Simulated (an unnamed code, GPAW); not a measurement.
# ZnF2 (model structure): what the settings do to the optical spectrum, part 2 of 2

Settings are changed, step by step, from a base run on ZnF2 (model structure). The cell was made here by substitution or stacking, whether or not such a phase is known. The cell is first relaxed with the unnamed code.

GPAW 26.7.0; DFT, RPBE, plane-wave PAW (GPAW data sets), scalar-relativistic, RPA, optical limit.

So far. Step 3 (Ground state): There is a gap, 4.46 eV on this mesh (points off the mesh can give less), so no carriers' term is needed.

### 6. Coarser mesh, 12×12×1

The spectrum is a sum over the zone, so the mesh is the first thing to converge.

This step: DFT, RPBE, plane-wave PAW (GPAW data sets), scalar-relativistic, bands at fixed density (GPAW 26.7.0).

Contents of nscf.py:

```python
from ase.dft.bandgap import bandgap
from gpaw import GPAW, FermiDirac

calc = GPAW('gs.gpw').fixed_density(kpts={'size': (12, 12, 1), 'gamma': True}, nbands=57, convergence={'bands': 51},
                                    occupations=FermiDirac(0.001), txt='nscf.txt')
print('gap (eV)', bandgap(calc, output=None)[0])
print('direct gap (eV)', bandgap(calc, direct=True, output=None)[0])
print('top band over the Fermi level (eV)', min(calc.get_eigenvalues(kpt=k)[50] for k in range(len(calc.get_ibz_k_points()))) - calc.get_fermi_level())
calc.write('full.gpw', mode='all')
```

Command:

```sh
$ OMP_NUM_THREADS=1 python nscf.py
```

Numbers of over 12 decimals in the logs are rounded to 6 here.

The log of the run:

```text
Diagonalizing LCAO Hamiltonian
Converting LCAO to pw mode
convergence criteria:
- Maximum integral of absolute [eigenst]ate change: 4e-08 eV^2 / valence electron
maximum number of iterations: 150

SCF iterations
|iter     |      energy | eigst |  dens |
|iter:   1||             | +3.90 |       |
|iter:   2||             | +2.71 |       |
|iter:   3||             | +1.92 |       |
[...]
|iter:  14||             | -6.24 |       |
|iter:  15||             | -6.79 |       |
|iter:  16||             | -7.43c|       |
SCF steps: 16
  __  _  _
 | _ |_)|_||  |
 |__||  | ||/\| - 26.7.0

Versions:
  Python: 3.12.14
  ASE:    3.29.0
  Numpy:  2.5.5
  Scipy:  1.18.1
  Libxc:  7.0.0

Input parameters:
  mode=PW(ecut=500.0),
  convergence={'bands': 51},
  gpts=array([18, 18, 98]),
  kpts=MonkhorstPack(size=(12, 12, 1), gamma=True),
  maxiter=150,
  nbands=57,
  occupations=Occupations(name='fermi-dirac', width=0.001, fixmagmom=False),
  parallel={},
  xc=XC(name='RPBE')

--- standard output ---
gap (eV) 4.466097
direct gap (eV) 4.574571
top band over the Fermi level (eV) 20.736161
```

Read-outs, printed or worked out from the files:

- gap on the k-mesh: 4.466 eV

### 7. Dielectric function on the coarser mesh, 12×12×1

A change of the response mesh tests the sum over the zone.

This step: DFT, RPBE, plane-wave PAW (GPAW data sets), scalar-relativistic, RPA, optical limit (GPAW 26.7.0).

Contents of df.py:

```python
from gpaw.response.df import DielectricFunction

df = DielectricFunction('full.gpw', frequencies={'type': 'nonlinear', 'domega0': 0.03, 'omega2': 8},
                        ecut=50,
                        eta=0.05,
                        nbands=51,
                        truncation='2D',
                        txt='df.txt')
for direction in ['x']:
    df.get_polarizability(xc='RPA', direction=direction, filename=f'df_{direction}.csv')
```

Command:

```sh
$ OMP_NUM_THREADS=1 python df.py
```

The log of the run:

```text
Using integrator: PointIntegrator
NonLinearFrequencyDescriptor(from 0.000 to 45.857 eV, 454 points)
Nonperiodic BCs:  [False False  True]
Using integrator: PointIntegrator
NonLinearFrequencyDescriptor(from 0.000 to 45.857 eV, 454 points)
Nonperiodic BCs:  [False False  True]

Calculating chi0 body with:
    Ground state adapter containing:
    Number of spins: 1
    Number of kpoints: 144
    Number of irreducible kpoints: 28
    Number of completely occupied states: 13
    Number of partially occupied states: 13

    Linear response parametrization:
    q_c: [0.0, 0.0, 0.0]
[...]
Calculating chi0 optical extensions with:
    Ground state adapter containing:
    Number of spins: 1
    Number of kpoints: 144
    Number of irreducible kpoints: 28
    Number of completely occupied states: 13
    Number of partially occupied states: 13

    Linear response parametrization:
    Number of frequency points: 454
    Planewave cutoff: 50.0
    Number of bands: 51
    Number of planewaves: 157
    Broadening (eta): 0.05
Integrating chi0 head and wings.

Symmetries of q_c:
    Direct symmetries (Uq -> q): 8
    Indirect symmetries (TUq -> q): 8
In total 16 allowed symmetries.

28 groups of equivalent kpoints. 80.555556% reduction.

Integral kind: spectral function wings
```

This step gave:

* static polarisability along x: 0.3456 Å

The sum runs over mesh points 0.15 Å⁻¹ apart with no interpolation, so peaks are partly noise of the mesh and static values carry its error.

The absorbance of the free sheet has structure finer than the step of the table below, so its rows give means over 0.5 eV, whole bins alone (the curve runs from 0 to 15.0 eV). Peaks (eV: height): base run 7.50: 1.84, 7.79: 2.22, 9.09: 2.53, 10.31: 2.56, 11.03: 3.90, 14.40: 3.82, 14.87: 4.04; dielectric function on the coarser mesh, 12×12×1 7.79: 2.75, 9.02: 2.72, 9.62: 2.54, 11.10: 3.73, 12.34: 3.40, 13.08: 3.29, 13.60: 3.15.

The runs together. Table of absorbance of the free sheet by photon energy; means over each step:

```
photon energy (eV)  base run (%)  dielectric function on the coarser mesh, 12×12×1 (%)
               1.0        3.4e-4                                                3.4e-4
               1.5        8.1e-4                                                8.1e-4
               2.0       0.00159                                               0.00159
               2.5       0.00290                                               0.00290
               3.0       0.00521                                               0.00521
               3.5        0.0100                                                0.0100
               4.0        0.0246                                                0.0246
               4.5         0.355                                                 0.354
               5.0          1.26                                                  1.26
               5.5          1.15                                                  1.09
               6.0          1.05                                                  1.10
               6.5          1.06                                                  1.14
               7.0          1.12                                                  1.03
               7.5          1.40                                                  1.39
               8.0          1.64                                                  1.59
               8.5          1.45                                                  1.54
               9.0          2.32                                                  2.32
               9.5          2.22                                                  2.21
              10.0          2.07                                                  2.07
              10.5          2.41                                                  2.40
              11.0          3.40                                                  3.41
              11.5          3.21                                                  3.20
              12.0          2.80                                                  2.80
              12.5          2.87                                                  2.84
              13.0          2.89                                                  2.91
              13.5          2.70                                                  2.75
              14.0          2.87                                                  2.88
              14.5          3.48                                                  3.41
```

The static polarisability stays at 0.346 Å.

### 8. Summary of results

| Quantity | Value |
| --- | --- |
| static polarisability along x | 0.346 Å |

In words: The static polarisability changes by under 1 % in “dielectric function on the coarser mesh, 12×12×1”. On the mesh the gap is 4.46 eV and the least direct gap 4.57 eV, so on this mesh the band edges lie at different points. Excitons and phonon-assisted transitions are missing; RPBE gaps are as a rule too small, which pulls the onset down and the polarisability up. GPAW gives the polarisability directly, with the Coulomb interaction cut off across the sheet. In this version of GPAW the matrix elements of the optical limit are incomplete, which can lower ε − 1 by up to a tenth where first-row anions or d states rule, and shift it by more in d metals. In the base run the sum runs over mesh points 0.10 Å⁻¹ apart with no interpolation, so peaks are partly noise of the mesh and static values carry its error.

[Machine, clock and banner lines and Python warnings are left out of the logs.]

[Logs are printed without paths, hosts, clocks, repeated set-up lines and the standing remarks that a program may print on its own settings, such as how far it seeks lower states.]

[Hosts, paths, dates, database ids (printed as entryN), source tags and the programs' standing remarks are cut or masked in the printed files.]
